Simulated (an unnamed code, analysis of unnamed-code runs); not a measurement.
# monolayer RhCl3 with a Pd adatom (hollow): binding, spin and levels, part 2 of 3

Question: how strongly does the Pd adatom (hollow) bind to monolayer RhCl3, in which spin state, and does it put states into the gap? Model: a cell of 32 host atoms with 1 Pd put in, with vacuum above and below.

unnamed code; plane-wave PAW DFT, PBE and PBE0; supercells relaxed in a periodic cell with vacuum, the primitive cell and the final single points with the Coulomb interaction cut along the normal.

So far, gap on the k-mesh (eV): step 4 (band edges against the vacuum level) 1.65.

## (5) Relaxing the neutral defect

Level of this step: plane-wave PAW DFT, PBE, fully periodic cell with vacuum; relaxation of a defect in a monolayer at fixed charge, a uniform background where charged (unnamed code).

Atoms start from random displacements, so no symmetry is imposed. The relaxation runs in a plain periodic cell, 22 Å high against 37 Å with the cut-off, with 19 Å between the perfect sheet and its image; that is cheaper, but a defect with a dipole feels the field of its images there. Several total moments are run in turn (0 without spin polarisation, the others held), because an open shell can settle in more than one spin state.

File q0.relax_smeared/input.yaml:

```yaml
crystal:
  lattice:
    - [12.14867648, -0.00349949, 0.0]
    - [-6.07232542, 10.52222489, 0.0]
    - [0.0, 0.0, 22.0]
  atoms:
    - { symbol: Rh, position: [0.34015467, 0.00683549, 0.5] }
    - { symbol: Rh, position: [0.00683549, 0.34015467, 0.5] }
    - { symbol: Cl, position: [-0.0035335, 0.4964665, 0.55948188] }
    - { symbol: Cl, position: [0.17350068, 0.35056387, 0.55952013] }
    - { symbol: Cl, position: [0.35056387, 0.17350068, 0.55952013] }
    - { symbol: Cl, position: [0.35052367, 0.35052367, 0.44051812] }
    - { symbol: Cl, position: [0.49642629, 0.17348948, 0.44047987] }
    - { symbol: Cl, position: [0.17348948, 0.49642629, 0.44047987] }
    - { symbol: Rh, position: [0.34015467, 0.50683549, 0.5] }
    - { symbol: Rh, position: [0.00683549, 0.84015467, 0.5] }
    - { symbol: Cl, position: [-0.0035335, 0.9964665, 0.55948188] }
    - { symbol: Cl, position: [0.17350068, 0.85056387, 0.55952013] }
    - { symbol: Cl, position: [0.35056387, 0.67350068, 0.55952013] }
    - { symbol: Cl, position: [0.35052367, 0.85052367, 0.44051812] }
    - { symbol: Cl, position: [0.49642629, 0.67348948, 0.44047987] }
    - { symbol: Cl, position: [0.17348948, 0.99642629, 0.44047987] }
    - { symbol: Rh, position: [0.84015467, 0.00683549, 0.5] }
    - { symbol: Rh, position: [0.50683549, 0.34015467, 0.5] }
    - { symbol: Cl, position: [0.4964665, 0.4964665, 0.55948188] }
    - { symbol: Cl, position: [0.67350068, 0.35056387, 0.55952013] }
    - { symbol: Cl, position: [0.85056387, 0.17350068, 0.55952013] }
    - { symbol: Cl, position: [0.85052367, 0.35052367, 0.44051812] }
    - { symbol: Cl, position: [0.99642629, 0.17348948, 0.44047987] }
    - { symbol: Cl, position: [0.67348948, 0.49642629, 0.44047987] }
    - { symbol: Rh, position: [0.84015467, 0.50683549, 0.5] }
    - { symbol: Rh, position: [0.50683549, 0.84015467, 0.5] }
    - { symbol: Cl, position: [0.4964665, 0.9964665, 0.55948188] }
    - { symbol: Cl, position: [0.67350068, 0.85056387, 0.55952013] }
    - { symbol: Cl, position: [0.85056387, 0.67350068, 0.55952013] }
    - { symbol: Cl, position: [0.85052367, 0.85052367, 0.44051812] }
    - { symbol: Cl, position: [0.99642629, 0.67348948, 0.44047987] }
    - { symbol: Cl, position: [0.67348948, 0.99642629, 0.44047987] }
    - { symbol: Pd, position: [0.333333, 0.333333, 0.62759618] }
basis:
  ecutwfc: 420
  xc_grid: 2
hamiltonian:
  xc: pbe
kpoints:
  mp_grid: { grid: [2, 2, 1] }
scf:
  occupations: { method: fermi_dirac, width: 0.01 }
  max_iter: 100
output:
  forces: true
relax:
  f_tol: 0.02
  max_steps: 80
  random_displacement: { amplitude: 0.08, seed: 495 }
```

The run is started by

```console
$ dft run input.yaml --threads 8 --pin off --max-ram 13189MiB --backend cpu --events-out ev --progress --plain --runs-dir out
```

Numbers of over 12 decimals in the logs are rounded to 6 here.

The program printed:

```text
[...]
Crystal: 33 atoms, lattice volume = 2811.817 Å³
Basis set: ecut = 420 eV, 54827 PW (Γ), exchange–correlation on 180×180×300 points (8 copies of the dense FFT grid, shifted against one another)
Bands: 194, of which v1, the nominal top of the filled ones, is band 161 counted from 1 (160 counted from 0)
Symmetry: 1 space group operations
k-points: 4
[...]
SCF iter   1: F=—  HF=-84121.161006 eV  |F-HF|=—  |Δ(HF+E_count)|=         —  Δρ=2.71e-3  dr2=2.94e-1  ethr=1.77e-3  ⟨swp⟩=7.8  Hψ=3601  notcnv=0  defer=18
[...]
SCF iter   9: F=-84121.125896 eV  HF=-84121.125893 eV  |F-HF|=2.71e-6  |Δ(HF+E_count)|=   1.27e-6  Δρ=1.52e-5  dr2=7.45e-6  ethr=3.11e-9  ⟨swp⟩=2.8  Hψ=2562  notcnv=0
SCF 1 converged in 9 iterations: F = -84121.125896 eV  dr2 = 7.45e-6
[...]
relax step   1: F+E_penalty+E_count = -84121.12589610 eV  Δ(F+E_penalty+E_count) = +0.000e0 eV  max|allowed force component| = 1.479e0 eV/Å  Δτ_max = 0.0000 Å  (9 SCF iters, dr2 threshold 1.00e-5 eV, accepted)
[...]
relax step   2: F+E_penalty+E_count = -84122.06694728 eV  Δ(F+E_penalty+E_count) = -9.411e-1 eV  max|allowed force component| = 6.558e-1 eV/Å  Δτ_max = 0.1775 Å  (9 SCF iters, dr2 threshold 1.00e-4 eV, accepted)
relax step   3: F+E_penalty+E_count = -84122.35391830 eV  Δ(F+E_penalty+E_count) = -2.870e-1 eV  max|allowed force component| = 1.900e-1 eV/Å  Δτ_max = 0.1535 Å  (9 SCF iters, dr2 threshold 2.69e-5 eV, accepted)
relax step   4: F+E_penalty+E_count = -84122.35041506 eV  Δ(F+E_penalty+E_count) = +3.503e-3 eV  max|allowed force component| = 1.768e-1 eV/Å  Δτ_max = 0.0554 Å  (9 SCF iters, dr2 threshold 3.03e-6 eV, rejected (line search))
relax step   5: F+E_penalty+E_count = -84122.36685291 eV  Δ(F+E_penalty+E_count) = -1.293e-2 eV  max|allowed force component| = 2.616e-2 eV/Å  Δτ_max = 0.0276 Å  (10 SCF iters, accepted)
[...]
relax step   6: F+E_penalty+E_count = -84122.36781482 eV  Δ(F+E_penalty+E_count) = -9.619e-4 eV  max|allowed force component| = 1.511e-2 eV/Å  Δτ_max = 0.0160 Å  (9 SCF iters, accepted)
SCF converged after 9 iterations
Free energy (F): -84122.367815 eV
[...]
Internal energy: -84122.367815 eV  (E = F + TS)
E sigma→0 (E₀):  -84122.367815 eV
Fermi energy:    -2.290214 eV
[...]
--- Forces (eV/Å), atoms counted from 1 ---
  atom   1  Rh     0.00646883     0.00389602    -0.00056364
  atom   2  Rh    -0.00347302     0.00337940    -0.00371888
  atom   3  Cl    -0.00585416    -0.00093519    -0.00273464
  atom   4  Cl     0.01157618     0.00205479     0.01510692
  atom   5  Cl     0.00332179     0.00863336     0.00507164
  atom   6  Cl    -0.00303299    -0.00522572     0.00384864
  atom   7  Cl    -0.00235638     0.00773545     0.00183375
  atom   8  Cl     0.00688957     0.00007718     0.00630408
  atom   9  Rh     0.00200919    -0.00448435     0.00593156
  atom  10  Rh     0.00066594     0.00097970     0.00003131
  atom  11  Cl     0.00223220    -0.00219093    -0.00134476
  atom  12  Cl    -0.00317439    -0.00304759     0.00149401
  atom  13  Cl    -0.00278208     0.00459167    -0.00280051
  atom  14  Cl     0.00071883     0.00021475    -0.00485155
  atom  15  Cl     0.00018614    -0.00151204    -0.00203557
  atom  16  Cl    -0.00177177     0.00201556     0.00024771
  atom  17  Rh    -0.00388335    -0.00209743     0.00082107
  atom  18  Rh    -0.00224185    -0.00315069     0.00826649
  atom  19  Cl     0.00127473     0.00576146    -0.01033688
  atom  20  Cl     0.00443804     0.00026095    -0.00474823
  atom  21  Cl     0.00018847    -0.00141428    -0.00071226
  atom  22  Cl    -0.00219702     0.00143532    -0.00805450
  atom  23  Cl     0.00465606     0.00062943    -0.00003990
  atom  24  Cl    -0.00601133    -0.00190007    -0.00136021
  atom  25  Rh     0.00237722    -0.00063011    -0.00031238
  atom  26  Rh     0.00143034     0.00294297     0.00086068
  atom  27  Cl     0.00352854    -0.00460667    -0.00517349
  atom  28  Cl    -0.00178337    -0.00253695    -0.00004804
  atom  29  Cl    -0.00169639    -0.00215097     0.00075753
  atom  30  Cl    -0.00157059     0.00053675     0.00273349
  atom  31  Cl    -0.00292770     0.00293626     0.00167225
  atom  32  Cl     0.00413403    -0.00081834    -0.00099054
  atom  33  Pd    -0.01138138    -0.01141085    -0.00516450
  max |Σ_I F_I| component: 4.17e-5 eV/Å
--- Relaxed structure (6 steps of the walk, 5 accepted, 0 SCFs on fresh bases) ---
  F+E_penalty+E_count = -84122.36781482 eV   max|allowed force component| = 1.511e-2 eV/Å
  atoms:
    - { symbol: Rh, position: [0.340017, 0.006046, 0.499619] }
    - { symbol: Rh, position: [0.006592, 0.339722, 0.499601] }
    - { symbol: Cl, position: [-0.003369, 0.496607, 0.558457] }
    - { symbol: Cl, position: [0.175027, 0.350360, 0.561856] }
    - { symbol: Cl, position: [0.350673, 0.174510, 0.561962] }
    - { symbol: Cl, position: [0.351148, 0.350655, 0.441282] }
    - { symbol: Cl, position: [0.495393, 0.173897, 0.440589] }
    - { symbol: Cl, position: [0.174429, 0.494967, 0.440472] }
    - { symbol: Rh, position: [0.339992, 0.507467, 0.500117] }
    - { symbol: Rh, position: [0.006846, 0.839795, 0.500130] }
    - { symbol: Cl, position: [-0.003832, 0.995791, 0.560019] }
    - { symbol: Cl, position: [0.173656, 0.849666, 0.559346] }
    - { symbol: Cl, position: [0.349062, 0.674420, 0.558798] }
    - { symbol: Cl, position: [0.352671, 0.848076, 0.437958] }
    - { symbol: Cl, position: [0.496089, 0.672465, 0.440095] }
    - { symbol: Cl, position: [0.172999, 0.996509, 0.440724] }
    - { symbol: Rh, position: [0.840230, 0.006509, 0.500143] }
    - { symbol: Rh, position: [0.507874, 0.339495, 0.500178] }
    - { symbol: Cl, position: [0.502536, 0.502117, 0.560960] }
    - { symbol: Cl, position: [0.674917, 0.348684, 0.558871] }
    - { symbol: Cl, position: [0.850204, 0.173356, 0.559381] }
    - { symbol: Cl, position: [0.848554, 0.352245, 0.438016] }
    - { symbol: Cl, position: [0.996881, 0.172617, 0.440715] }
    - { symbol: Cl, position: [0.672902, 0.495541, 0.440119] }
    - { symbol: Rh, position: [0.840456, 0.506684, 0.499220] }
    - { symbol: Rh, position: [0.507069, 0.839995, 0.499203] }
    - { symbol: Cl, position: [0.496779, 0.995963, 0.558516] }
    - { symbol: Cl, position: [0.673101, 0.850579, 0.559843] }
    - { symbol: Cl, position: [0.850934, 0.672681, 0.559826] }
    - { symbol: Cl, position: [0.850383, 0.850006, 0.440695] }
    - { symbol: Cl, position: [0.996550, 0.673916, 0.440169] }
    - { symbol: Cl, position: [0.674318, 0.996240, 0.440227] }
    - { symbol: Pd, position: [0.334877, 0.334285, 0.623578] }
```

It took 3.4 min on 8 threads of Arm Neoverse N1, shared host; peak memory 9.1 GiB; 27 min of CPU time.

In the next tables energies count from the displaced start, and moves from the positions in the input.

Relaxation path:

| step | energy less that of the first step (eV) | largest force component (eV/Å) |
| --- | --- | --- |
| 1 | 0.0000 | 1.4789 |
| 2 | -0.9411 | 0.6558 |
| 3 | -1.2280 | 0.1900 |
| 4 | -1.2245 | 0.1768 |
| 5 | -1.2410 | 0.0262 |
| 6 | -1.2419 | 0.0151 |

Relaxation step 4 was tried and not accepted.

The atoms that moved most (Å, from the sites as typed, ahead of the random displacement, the mean shift of all atoms taken out):

| atom | dx | dy | dz | length |
| --- | --- | --- | --- | --- |
| Pd33 | 0.008 | 0.011 | -0.084 | 0.085 |
| Cl19 | 0.035 | 0.060 | 0.037 | 0.079 |
| Cl14 | 0.036 | -0.025 | -0.052 | 0.068 |
| Cl22 | -0.039 | 0.019 | -0.050 | 0.067 |
| Cl5 | -0.009 | 0.012 | 0.058 | 0.060 |
| Cl4 | 0.015 | -0.001 | 0.056 | 0.058 |
| Cl13 | -0.028 | 0.011 | -0.011 | 0.032 |
| Cl20 | 0.024 | -0.019 | -0.010 | 0.032 |

Final coordinates:

```xyz
33
Lattice="12.1487 -0.0035 0.0000 -6.0723 10.5222 0.0000 0.0000 0.0000 22.0000" Properties=species:S:1:pos:R:3
Rh    4.0940    0.0624   10.9916
Rh   -1.9828    3.5746   10.9912
Cl   -3.0565    5.2254   12.2861
Cl   -0.0011    3.6860   12.3608
Cl    3.2005    1.8350   12.3632
Cl    2.1367    3.6884    9.7082
Cl    4.9624    1.8281    9.6930
Cl   -0.8865    5.2075    9.6904
Rh    1.0490    5.3385   11.0026
Rh   -5.0163    8.8365   11.0029
Cl   -6.0933   10.4780   12.3204
Cl   -3.0498    8.9398   12.3056
Cl    0.1453    7.0952   12.2935
Cl   -0.8653    8.9224    9.6351
Cl    1.9434    7.0741    9.6821
Cl   -3.9494   10.4849    9.6959
Rh   10.1682    0.0656   11.0031
Rh    4.1085    3.5705   11.0039
Cl    3.0561    5.2816   12.3411
Cl    6.0820    3.6666   12.2952
Cl    9.2762    1.8211   12.3064
Cl    8.1699    3.7034    9.6364
Cl   11.0626    1.8128    9.6957
Cl    5.1658    5.2118    9.6826
Rh    7.1337    5.3285   10.9829
Rh    1.0595    8.8368   10.9825
Cl   -0.0126   10.4780   12.2873
Cl    3.0123    8.9476   12.3166
Cl    6.2530    7.0751   12.3162
Cl    5.1695    8.9410    9.6953
Cl    8.0145    7.0876    9.6837
Cl    2.1426   10.4803    9.6850
Pd    2.0384    3.5163   13.7187
```

All neutral relaxations:

| moment (μB) | filling | outcome | structures computed | largest displacement from the input (Å) | added thickness (Å) | time |
| --- | --- | --- | --- | --- | --- | --- |
| 0 | smeared | converged | 6 | 0.08 | 1.46 | 3.4 min |
| 2 | smeared | converged | 16 | 0.83 | 1.11 | 24 min |

With the common shift of the atoms taken out, the largest displacement is 0.08 Å, and the sheet with its defect is 1.46 Å thicker than the perfect one.

The adatom ends 1.36 Å above the sheet's highest atom, with Cl5 at 2.45 Å, Cl4 at 2.46 Å, Cl19 at 2.46 Å and Rh18 at 3.41 Å nearest.

[end of part 2 of 3]

[Logs are printed without paths, hosts, clocks, repeated set-up lines and the standing remarks that a program may print on its own settings, such as how far it seeks lower states.]

[Hosts, paths, dates, database ids (printed as entryN), source tags and the programs' standing remarks are cut or masked in the printed files.]

[Maps of the electrostatic potential energy from the unnamed code leave out the sawtooth potential of an applied field or a dipole correction, so their vacuum need not be flat.]
